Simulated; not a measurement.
**How GaN absorbs and reflects light**

Wanted: where GaN starts to absorb, how strongly, and its refractive index.

Calculated with an electronic-structure code; DFT, PBE, plane-wave PAW, default files, scalar-relativistic, independent-particle optical response without local fields.

### 1. Set-up

Symmetry: F-43m, No. 216, cubic system. Conventional cell: a = 4.507 Å, b = 4.507 Å, c = 4.507 Å, α = 90.00°, β = 90.00°, γ = 90.00°. Ga has 4 N at 1.95 Å nearest. Nearest to N lie 4 Ga at 1.95 Å. Farther neighbours and most contacts between anions are not listed.

Coordinates:

```cif
data_structure
_symmetry_space_group_name_H-M 'P 1'
_symmetry_Int_Tables_number 1
_cell_length_a 3.1869
_cell_length_b 3.1869
_cell_length_c 3.1869
_cell_angle_alpha 60.000
_cell_angle_beta 60.000
_cell_angle_gamma 60.000
_cell_volume 22.89
loop_
_atom_site_label
_atom_site_type_symbol
_atom_site_fract_x
_atom_site_fract_y
_atom_site_fract_z
_atom_site_occupancy
Ga1 Ga 0.00000 0.00000 0.00000 1
N2 N 0.25000 0.25000 0.25000 1
```

### 2. Ground state and bands

First the ground state: is it a metal or has it a gap?

This step: DFT, PBE, plane-wave PAW, default files, scalar-relativistic, ground state.

Contents of input.yaml:

```yaml
crystal:
  lattice:
    - [0.0, 2.2535006075, 2.2535006075]
    - [2.2535006075, 0.0, 2.2535006075]
    - [2.2535006075, 2.2535006075, 0.0]
  atoms:
    - { symbol: Ga, position: [0.0, 0.0, 0.0] }
    - { symbol: "N", position: [0.25, 0.25, 0.25] }
kpoints:
  mp_grid: { grid: [9, 9, 9] }
  band_path:
    path:
      - [[0.0, 0.0, 0.0], [0.5, 0.0, 0.5], [0.5, 0.25, 0.75], [0.375, 0.375, 0.75], [0.0, 0.0, 0.0], [0.5, 0.5, 0.5], [0.625, 0.25, 0.625], [0.5, 0.25, 0.75], [0.5, 0.5, 0.5], [0.375, 0.375, 0.75]]
      - [[0.625, 0.25, 0.625], [0.5, 0.0, 0.5]]
    npoints: 6
scf:
  occupations: { method: fermi_dirac, width: 0.05 }
  n_extra_bands: 6
hamiltonian:
  xc: pbe
  pseudopotentials: { kind: paw }
output:
  forces: true
  stress: true
  populations: true
  write_bands: true
  write_density: true
  write_potential: true
  elf: true
  volumetric_format: npy
```

Run with:

```console
> dft run input.yaml --threads 4 --pin off --max-ram 8192MiB --backend cpu --events-out ev --progress --plain --runs-dir out
```

Numbers of over 12 decimals in the logs are rounded to 6 here.

Log:

```text
scf.n_extra_bands = 6 over 9 filled bands (N_el = 18.0): the run solves 15 bands
Engine: dft, x86_64-unknown-linux-gnu
Pseudopotentials: kind: paw
Pseudopotential: Ga, paw, valence charge 13, recommended cutoff 420 eV (normal), Ga.paw
Pseudopotential: N, paw, valence charge 5, recommended cutoff 420 eV (normal), N.paw
Functional definition: PBE
  parameter kappa = 0.804
  parameter beta = 0.066725
  exchange = pbe_x(kappa = kappa, mu = beta*pi^2/3)
  correlation = pbe_c(beta = beta)
Crystal: 2 atoms, lattice volume = 22.888 Å³
Basis set: ecut = 420 eV, 459 PW (Γ), exchange–correlation on 48×48×48 points (8 copies of the dense FFT grid, shifted against one another)
Bands: 15, of which v1, the nominal top of the filled ones, is band 9 counted from 1 (8 counted from 0)
Symmetry: 24 space group operations
Space group: F-43m (ITA 216), of the structure as read, at distance tolerance 2.8e-5 Å
k-points: 35 of 729 (time reversal used)
Non-local potential: Ga, projectors of the file, l = 0: 2, l = 1: 2, l = 2: 3, l = 3: 1
Non-local potential: N, projectors of the file, l = 0: 2, l = 1: 2, l = 2: 1
PAW form: soft (Blöchl's): semilocal exchange-correlation on the pseudo side does not see the compensation charge
PAW one-centre angular grid: Ga, 590 points (default); XC on 64 Gauss nodes
PAW one-centre angular grid: N, 110 points (default); XC on 64 Gauss nodes
Initial density: superposition of atomic densities (neutral atoms: chi_scale 0, normalization atom), corrected by the library's trained network
Initial wavefunctions: pseudopotential atomic-orbital guess
Functional: x = pbe(κ = 0.804, μ = 0.219515), c = pbe(β = 0.066725)
SCF iter   1: F=—  HF=-4167.897685 eV  |F-HF|=—  |Δ(HF+E_count)|=         —  Δρ=6.25e-4  dr2=2.97e-5  ethr=1.77e-3  ⟨swp⟩=5.1  Hψ=2626  notcnv=0  defer=11
preconditioner: auto → none  [insulator: Δε(μ)=1.714 eV  Ē_g=21.520 eV  σ=0.050 eV  W_gap=1.00  n_scr=8 (ndim 8)  ℏωp=32.9 eV  f_vac=0.001  D(μ)=0.00/eV (n_scr^D=0)  ε∞_Penn≈3.3]
SCF iter   2: F=—  HF=-4167.897931 eV  |F-HF|=—  |Δ(HF+E_count)|=   2.46e-4  Δρ=3.36e-4  dr2=8.76e-6  ethr=1.65e-7  ⟨swp⟩=2.8  Hψ=1162  notcnv=0  defer=18
SCF iter   3: F=—  HF=-4167.897974 eV  |F-HF|=—  |Δ(HF+E_count)|=   4.30e-5  Δρ=1.26e-4  dr2=1.21e-6  ethr=4.87e-8  ⟨swp⟩=2.0  Hψ=761  notcnv=0  defer=18
SCF iter   4: F=—  HF=-4167.897981 eV  |F-HF|=—  |Δ(HF+E_count)|=   6.99e-6  Δρ=2.41e-5  dr2=9.90e-8  ethr=6.75e-9  ⟨swp⟩=2.0  Hψ=790  notcnv=0  defer=18
iter 5 did not close the SCF: its close was put off for the readings that it lacked (scf_convergence_deferred on its scf_iter line)
SCF iter   5: F=-4167.897981 eV  HF=-4167.897981 eV  |F-HF|=4.91e-9  |Δ(HF+E_count)|=   8.02e-9  Δρ=9.83e-6  dr2=9.20e-9  ethr=5.50e-10  ⟨swp⟩=2.0  Hψ=790  notcnv=0  defer=18
SCF iter   6: F=-4167.897981 eV  HF=-4167.897981 eV  |F-HF|=2.82e-11  |Δ(HF+E_count)|=   8.42e-9  Δρ=1.85e-6  dr2=3.46e-10  ethr=5.11e-11  ⟨swp⟩=7.2  Hψ=2900  notcnv=0
SCF 1 converged in 6 iterations: F = -4167.897981 eV  dr2 = 3.46e-10
  greatest PAW one-centre occupation: 0.995 electrons in one spin orbital (limit 2), on the Ga atom at site 0 (counted from 0), in its partial waves of l = 2
NSCF: frozen V_eff on 62 k-points
SCF converged after 6 iterations
Free energy (F): -4167.897981 eV
Harris-Foulkes:  -4167.897981 eV  (|F-HF|=2.82e-11)
Internal energy: -4167.897981 eV  (E = F + TS)
E sigma→0 (E₀):  -4167.897981 eV
Fermi energy:    10.547184 eV
--- Per-component energies (eV) ---
  E_band       = -5.645702
  E_kinetic    = 247.132330
  E_local      = -1949.940295  (includes V_loc(G=0)·N_el)
  E_nonlocal   = 474.304889
  E_hartree    = 897.108722
  E_xc         = -128.819997
  E_vxc        = -134.163699  (∫ρ·V_xc dr)
  E_paw        = -2120.248813  (= ΣΔE_a)
  E_vpaw       = -437.195989  (= ΣTr[D̂ρ^β])
  E_aug_tail   = 0.000139  (compensation charges beyond the density's cutoff)
  E_ewald      = -1587.434954
  E_smearing   = -0.000000  (= −TS)
  E_closure    = -0.000000  (closes the sum)
  Σ components = -4167.897981   (vs F -4167.897981, Δ=0.00e0)
--- Forces (eV/Å), atoms counted from 1 ---
  atom   1  Ga     0.00000000    -0.00000000    -0.00000000
  atom   2  N     -0.00000000     0.00000000     0.00000000
  max |Σ_I F_I| component: 0.00e0 eV/Å
--- Stress (GPa, compression-positive) ---
        5.028225      -0.000000      -0.000000
       -0.000000       5.028225       0.000000
        0.000000       0.000000       5.028225
  P = ⅓ Tr σ = 5.0282 GPa (50.282 kbar)
--- Band table (eV; the first three rows and the last of 35) ---
  k-point 0: bands = [... 5 lower, -3.5203, 9.6500, 9.6500, 9.6500, 11.3669, 19.9614, 19.9614, 19.9614, ... 2 higher]
  k-point 1: bands = [... 5 lower, -3.5217, 8.3627, 9.5205, 9.5205, 12.3565, 19.3711, 20.1564, 20.1564, ... 2 higher]
  k-point 2: bands = [... 5 lower, -3.5187, 6.3192, 9.2143, 9.2143, 13.4992, 18.5562, 20.4101, 20.4101, ... 2 higher]
  k-point 34: bands = [... 5 lower, -1.6290, 3.9187, 5.7629, 6.5375, 15.8230, 17.8388, 19.6428, 21.2887, ... 2 higher]
--- Löwdin populations: 2 sites ---
  site symbol       q [e]
     0     Ga     12.2418
     1      N      5.7230
  spilling = 0.001957 (of n_electrons = 18.000000)
```

Run time: 0.57 s. Hardware: 4 threads of Intel Xeon Platinum 8488C (Sapphire Rapids), shared host; peak memory 0.45 GiB.

The column dr2 measures how far the density is from self-consistency, as an energy; F and HF (Harris–Foulkes) agree once it is small.

Numbers from this step:

- free energy: -4167.8980 eV
- Fermi energy: 10.55 eV
- gap by band count: 1.717 eV
- electrons: 18
- symmetry operations: 24
- pressure: 5.028 GPa
- volume: 22.89 Å³
- gap on the path: 1.717 eV
- least direct gap on the path: 1.717 eV

There is a gap, 1.72 eV on the path, so no carriers' term is needed. The cell is left with a pressure of 5.0 GPa, as it stands unrelaxed at this level.

The electronic bands at the labelled points (eV, zero at the Fermi level; v1 is the highest filled band, c1 the lowest empty one):

| point | v3 | v2 | v1 | c1 | c2 | c3 | c4 |
| --- | --- | --- | --- | --- | --- | --- | --- |
| Γ | -0.90 | -0.90 | -0.90 | 0.82 | 9.41 | 9.41 | 9.41 |
| halfway | -4.33 | -2.38 | -2.38 | 3.67 | 6.51 | 10.70 | 11.09 |
| X | -7.02 | -3.60 | -3.60 | 2.46 | 5.77 | 10.80 | 13.05 |
| halfway | -6.84 | -4.10 | -4.08 | 3.68 | 6.58 | 10.56 | 11.36 |
| W | -6.59 | -4.59 | -4.53 | 5.32 | 7.49 | 9.37 | 10.21 |
| halfway | -6.69 | -4.99 | -3.67 | 4.74 | 7.14 | 9.81 | 10.83 |
| K | -6.76 | -5.15 | -3.07 | 4.10 | 6.96 | 10.16 | 11.94 |
| halfway | -5.09 | -3.02 | -1.43 | 4.31 | 7.60 | 8.72 | 10.24 |
| Γ | -0.90 | -0.90 | -0.90 | 0.82 | 9.41 | 9.41 | 9.41 |
| halfway | -4.75 | -1.42 | -1.42 | 3.16 | 7.89 | 9.87 | 9.87 |
| L | -7.93 | -1.86 | -1.86 | 3.74 | 7.82 | 9.47 | 9.47 |
| halfway | -7.45 | -3.62 | -2.35 | 5.12 | 6.53 | 9.41 | 10.47 |
| U | -6.76 | -5.15 | -3.07 | 4.10 | 6.96 | 10.16 | 11.94 |
| halfway | -6.69 | -4.99 | -3.67 | 4.74 | 7.14 | 9.81 | 10.83 |
| W | -6.59 | -4.59 | -4.53 | 5.32 | 7.49 | 9.37 | 10.21 |
| halfway | -7.31 | -3.90 | -2.66 | 5.73 | 6.12 | 9.19 | 10.80 |
| L | -7.93 | -1.86 | -1.86 | 3.74 | 7.82 | 9.47 | 9.47 |
| halfway | -7.45 | -3.62 | -2.35 | 5.12 | 6.53 | 9.41 | 10.47 |
| K | -6.76 | -5.15 | -3.07 | 4.10 | 6.96 | 10.16 | 11.94 |
| jump to U | -6.76 | -5.15 | -3.07 | 4.10 | 6.96 | 10.16 | 11.94 |
| halfway | -6.93 | -4.24 | -3.46 | 3.05 | 6.22 | 10.67 | 12.69 |
| X | -7.02 | -3.60 | -3.60 | 2.46 | 5.77 | 10.80 | 13.05 |

The electronic bands as a text plot (rows in eV, shown from -7.9 to 6.8 only):

```
    6.5 |    +            +++               ++      + +    ++ ++
    5.9 |     ++++++                                ++          +
    5.3 |            ++   +++               +    +++       +
    4.7 |           +  +                   + ++ +     +   + +
    4.1 |               ++   ++           +    +       + +   +
    3.4 |    +++                      ++++              +     +
    2.8 |  ++   + ++           +                               ++
    2.2 |        +                  ++
    1.6 | +                     ++ +
    1.0 |+                        +
    0.4 |
   -0.2 |
   -0.9 |**                    *******
   -1.5 | ***                **    *  **
   -2.1 |    *             **  ***      *****         ******
   -2.7 |     **          *                * **      **   * *
   -3.3 |  **   **      **   ***    **      *  **   *      * ****
   -3.9 |         **   *   **                    * * *         **
   -4.6 |    *      ***               *      *    * *       *
   -5.2 |              ****  **               **** *         **
   -5.8 |     **
   -6.4 |       *    ***   **          *         ***
   -7.0 |        ****   ***                  ****   **      *****
   -7.6 |                               *****         ******
         Γ       X    W  K        Γ      L     U  W     L   K|U X
```

Valence density in the ac plane of a cell with a along [110], b along [-110] and c along [001] of the cube at fractional y = 0.000, with atoms of Ga and N within 0.2 Å of it. It is the smooth field of the valence electrons, not physical close to the nuclei.

Values in e/Å³, 7 rows by 16 columns, each cell a mean:
```
12  2  1  1  1  1  1  7 12  2  1  1  1  1  1  7
 0  0  1  3  3  2  1  0  0  0  1  3  3  2  1  0
 0  0  1  2  2  1  0  0  0  0  1  2  2  1  0  0
 0  0  0  0  0  0  0  0  0  0  0  0  0  0  0  0
 0  0  0  0  0  0  0  0  0  0  0  0  0  0  0  0
 1  0  0  0  0  0  0  0  1  0  0  0  0  0  0  0
22  4  0  0  0  0  1 13 22  4  0  0  0  0  1 13
```

ELF in the ac plane of a cell with a along [110], b along [-110] and c along [001] of the cube at fractional y = 0.000, with atoms of Ga and N within 0.2 Å of it. It is the smooth field of the valence electrons, not physical close to the nuclei.

Values, 7 rows by 16 columns, each cell a mean:
```
0.08 0.18 0.48 0.73 0.74 0.62 0.29 0.10 0.08 0.18 0.48 0.73 0.74 0.62 0.29 0.10
0.19 0.43 0.77 0.53 0.35 0.75 0.61 0.25 0.19 0.43 0.77 0.53 0.35 0.75 0.61 0.25
0.07 0.29 0.62 0.72 0.71 0.70 0.44 0.13 0.07 0.29 0.62 0.72 0.71 0.70 0.44 0.13
0.02 0.06 0.19 0.36 0.39 0.27 0.10 0.03 0.02 0.06 0.19 0.36 0.39 0.27 0.10 0.03
0.09 0.07 0.05 0.06 0.06 0.05 0.06 0.08 0.09 0.07 0.05 0.06 0.06 0.05 0.06 0.08
0.18 0.18 0.13 0.06 0.05 0.10 0.16 0.18 0.18 0.18 0.13 0.06 0.05 0.10 0.16 0.18
0.09 0.14 0.21 0.25 0.27 0.22 0.19 0.07 0.09 0.14 0.21 0.25 0.27 0.22 0.19 0.07
```

### 3. Spectrum

The spectrum is a sum over vertical transitions between filled and empty bands at the fixed density, so many empty bands are needed.

This step: DFT, PBE, plane-wave PAW, default files, scalar-relativistic, independent-particle optical response without local fields.

input.yaml, the sections that differ from step 2:

```yaml
kpoints:
  mp_grid: { grid: [9, 9, 9] }
scf:
  occupations: { method: fixed }
output:
  optics:
    e_range: [0, 20]
    de: 0.05
    sigma: 0.1
    nscf_kmesh: { grid: [10, 10, 10] }
    bands: { spectra_wanted_up_to: 20 }
# crystal, hamiltonian: as in step 2
```

Log:

```text
[...]
Crystal: 2 atoms, lattice volume = 22.888 Å³
Basis set: ecut = 420 eV, 459 PW (Γ)
Bands: 13, of which v1, the nominal top of the filled ones, is band 9 counted from 1 (8 counted from 0)
Symmetry: 24 space group operations
[...]
k-points: 35 of 729 (time reversal used)
[...]
SCF iter   1: F=—  HF=-4167.897660 eV  |F-HF|=—  |Δ(HF+E_count)|=         —  Δρ=6.25e-4  dr2=2.96e-5  ethr=1.77e-3  ⟨swp⟩=4.2  Hψ=2067  notcnv=0  defer=55
[...]
SCF iter   8: F=-4167.897981 eV  HF=-4167.897981 eV  |F-HF|=0.00e0  |Δ(HF+E_count)|=  1.82e-11  Δρ=1.31e-7  dr2=2.22e-12  ethr=1.00e-12  ⟨swp⟩=3.5  Hψ=1935  notcnv=0
SCF 1 converged in 8 iterations: F = -4167.897981 eV  dr2 = 2.22e-12
[...]
NSCF: frozen V_eff on 47 k-points
[...]
output.optics: what the bands over the 23 summed would add to eps1, eps2 and the energy-loss function is held between a lower and an upper bound (7 Lanczos steps). eps1, eps2 and their loss function (loss_summed_bands) are given on every row as the summed bands alone make them. Along an axis, on a row where the two bounds hold the loss function to about 1 % of the greater of itself and 0.5 % of |1/eps|, its cell (loss_completed) is given, with the completed eps1 and eps2 that it is formed of (a cell that is left empty reads nan in the table and null in the record). The two bounds hold it so along every axis on all 401 rows up to 20.000 eV. [rest of the remark cut]
SCF converged after 8 iterations
Free energy (F): -4167.897981 eV
[...]
Internal energy: -4167.897981 eV  (E = F + TS)
E sigma→0 (E₀):  -4167.897981 eV
Fermi energy:    9.650016 eV
[...]
--- Band table (eV; the first three rows and the last of 35) ---
  k-point 0: bands = [... 5 lower, -3.5203, 9.6500, 9.6500, 9.6500, 11.3668, 19.9614, 19.9614, 19.9614]
  k-point 1: bands = [... 5 lower, -3.5217, 8.3627, 9.5205, 9.5205, 12.3565, 19.3711, 20.1564, 20.1564]
  k-point 2: bands = [... 5 lower, -3.5187, 6.3192, 9.2143, 9.2143, 13.4992, 18.5562, 20.4101, 20.4101]
  k-point 34: bands = [... 5 lower, -1.6290, 3.9187, 5.7629, 6.5375, 15.8230, 17.8388, 19.6428, 21.2886]
```

The job ended after 3.1 s (4 threads; peak memory 0.67 GiB; 11 s of CPU time).

This step gave:

- electronic dielectric constant ε∞, mean over x, y and z (by symmetry where fewer were run): 6.093
- absorption onset, first axis (α over 10⁴ cm⁻¹, or the direct gap if that lies higher): 1.742 eV
- main peak of Im epsilon, first axis: 9.017 eV
- photocurrent from vertical transitions in a film 500 nm thick on a perfect mirror (two passes), AM1.5G, no front reflection, all carriers collected: 20.79 mA/cm²
- least direct gap on the mesh: 1.717 eV
- bands summed: 23
- spectra valid up to: 31.15 eV
- program's estimate of the k-sum error in Im epsilon: 0.12 %
- electrons in the f-sum: 8.134

The Im ε, any direction has structure finer than the step of the table below, so its rows give means over 0.5 eV, whole bins alone (the curve runs from 0 to 20 eV). Peaks (eV: height): 7.25: 8.42, 9.00: 9.93, 11.40: 8.12.

Im ε, any direction against photon energy; means over each step:

| photon energy (eV) | Im ε, any direction |
| --- | --- |
| 1.0 | 0 |
| 1.5 | 0.0409 |
| 2.0 | 0.885 |
| 2.5 | 1.33 |
| 3.0 | 1.53 |
| 3.5 | 1.70 |
| 4.0 | 1.89 |
| 4.5 | 2.16 |
| 5.0 | 2.66 |
| 5.5 | 4.15 |
| 6.0 | 5.45 |
| 6.5 | 8.01 |
| 7.0 | 8.30 |
| 7.5 | 7.99 |
| 8.0 | 5.22 |
| 8.5 | 3.44 |
| 9.0 | 8.12 |
| 9.5 | 7.51 |
| 10.0 | 6.11 |
| 10.5 | 4.62 |
| 11.0 | 5.11 |
| 11.5 | 7.24 |
| 12.0 | 5.09 |
| 12.5 | 3.38 |
| 13.0 | 2.51 |
| 13.5 | 2.02 |
| 14.0 | 1.52 |
| 14.5 | 1.20 |
| 15.0 | 0.905 |
| 15.5 | 0.832 |
| 16.0 | 0.814 |
| 16.5 | 0.731 |
| 17.0 | 0.726 |
| 17.5 | 0.818 |
| 18.0 | 0.785 |
| 18.5 | 0.615 |
| 19.0 | 0.573 |
| 19.5 | 0.434 |

The Re ε, any direction by photon energy:

photon energy (eV), Re ε, any direction and a bar from the least value:
```
      0.0       6.09 #######################
      0.5       6.14 #######################
      1.0       6.30 ########################
      1.5       6.69 #########################
      2.0       7.11 ##########################
      2.5       6.82 #########################
      3.0       6.70 #########################
      3.5       6.72 #########################
      4.0       6.87 #########################
      4.5       7.18 ##########################
      5.0       7.73 ###########################
      5.5       8.71 ##############################
      6.0       8.07 ############################
      6.5       6.57 ########################
      7.0       4.48 ###################
      7.5       2.03 #############
      8.0       0.17 ########
      8.5       3.73 #################
      9.0       4.28 ###################
      9.5       0.90 ##########
     10.0      -1.21 ####
     10.5       0.20 ########
     11.0       0.83 ##########
     11.5      -1.32 ####
     12.0      -2.93 
     12.5      -2.81 
     13.0      -2.44 #
     13.5      -1.97 ##
     14.0      -1.84 ###
     14.5      -1.39 ####
     15.0      -1.11 #####
     15.5      -0.71 ######
     16.0      -0.59 ######
     16.5      -0.41 #######
     17.0      -0.19 #######
     17.5      -0.19 #######
     18.0      -0.21 #######
     18.5      -0.14 #######
     19.0      -0.06 #######
     19.5       0.02 ########
     20.0       0.19 ########
```

Refractive index n and extinction k against photon energy:

| photon energy (eV) | n | k |
| --- | --- | --- |
| 0 | 2.47 | 0 |
| 1 | 2.51 | 0 |
| 2 | 2.67 | 0.177 |
| 3 | 2.61 | 0.293 |
| 4 | 2.64 | 0.357 |
| 5 | 2.82 | 0.467 |
| 6 | 2.97 | 0.850 |
| 7 | 2.64 | 1.57 |
| 8 | 1.64 | 1.59 |
| 9 | 2.75 | 1.81 |
| 10 | 1.58 | 1.93 |
| 11 | 1.71 | 1.45 |
| 12 | 1.21 | 2.10 |
| 13 | 0.724 | 1.72 |
| 14 | 0.508 | 1.45 |
| 15 | 0.396 | 1.12 |
| 16 | 0.455 | 0.891 |
| 17 | 0.526 | 0.681 |
| 18 | 0.563 | 0.724 |
| 19 | 0.514 | 0.570 |
| 20 | 0.553 | 0.343 |

Values under 1 per cm are given as 1. Table of absorption coefficient, any direction by photon energy:

photon energy (eV), log10 absorption coefficient, any direction (1/cm) and a bar:
```
     0.00        0.0 
     1.00        0.0 
     2.00        4.6 #####################
     3.00        5.0 #######################
     4.00        5.2 ########################
     5.00        5.4 #########################
     6.00        5.7 ###########################
     7.00        6.0 ############################
     8.00        6.1 #############################
     9.00        6.2 #############################
    10.00        6.3 #############################
    11.00        6.2 #############################
    12.00        6.4 ##############################
    13.00        6.4 ##############################
    14.00        6.3 ##############################
    15.00        6.2 #############################
    16.00        6.2 #############################
    17.00        6.1 ############################
    18.00        6.1 #############################
    19.00        6.0 ############################
    20.00        5.8 ###########################
```

The reflectivity at normal incidence, any direction has structure finer than the step of the table below, so its rows give means over 1 eV, whole bins alone (the curve runs from 0 to 20 eV). Peaks (eV: height): 7.5: 34.6, 9.9: 39.2, 13.9: 53.6, 18.2: 27.3.

The reflectivity at normal incidence, any direction by photon energy; means over each step:

| photon energy (eV) | reflectivity at normal incidence, any direction (%) |
| --- | --- |
| 1 | 18.6 |
| 2 | 20.7 |
| 3 | 20.4 |
| 4 | 21.2 |
| 5 | 24.1 |
| 6 | 29.4 |
| 7 | 33.1 |
| 8 | 27.3 |
| 9 | 30.6 |
| 10 | 35.4 |
| 11 | 30.0 |
| 12 | 47.8 |
| 13 | 50.5 |
| 14 | 51.4 |
| 15 | 48.8 |
| 16 | 36.9 |
| 17 | 25.9 |
| 18 | 24.5 |
| 19 | 22.5 |

(Continued in part 2 of 2.)

[Logs are printed without paths, hosts, clocks, repeated set-up lines and the standing remarks that a program may print on its own settings, such as how far it seeks lower states.]

[Hosts, paths, dates, database ids (printed as entryN), source tags and the programs' standing remarks are cut or masked in the printed files.]
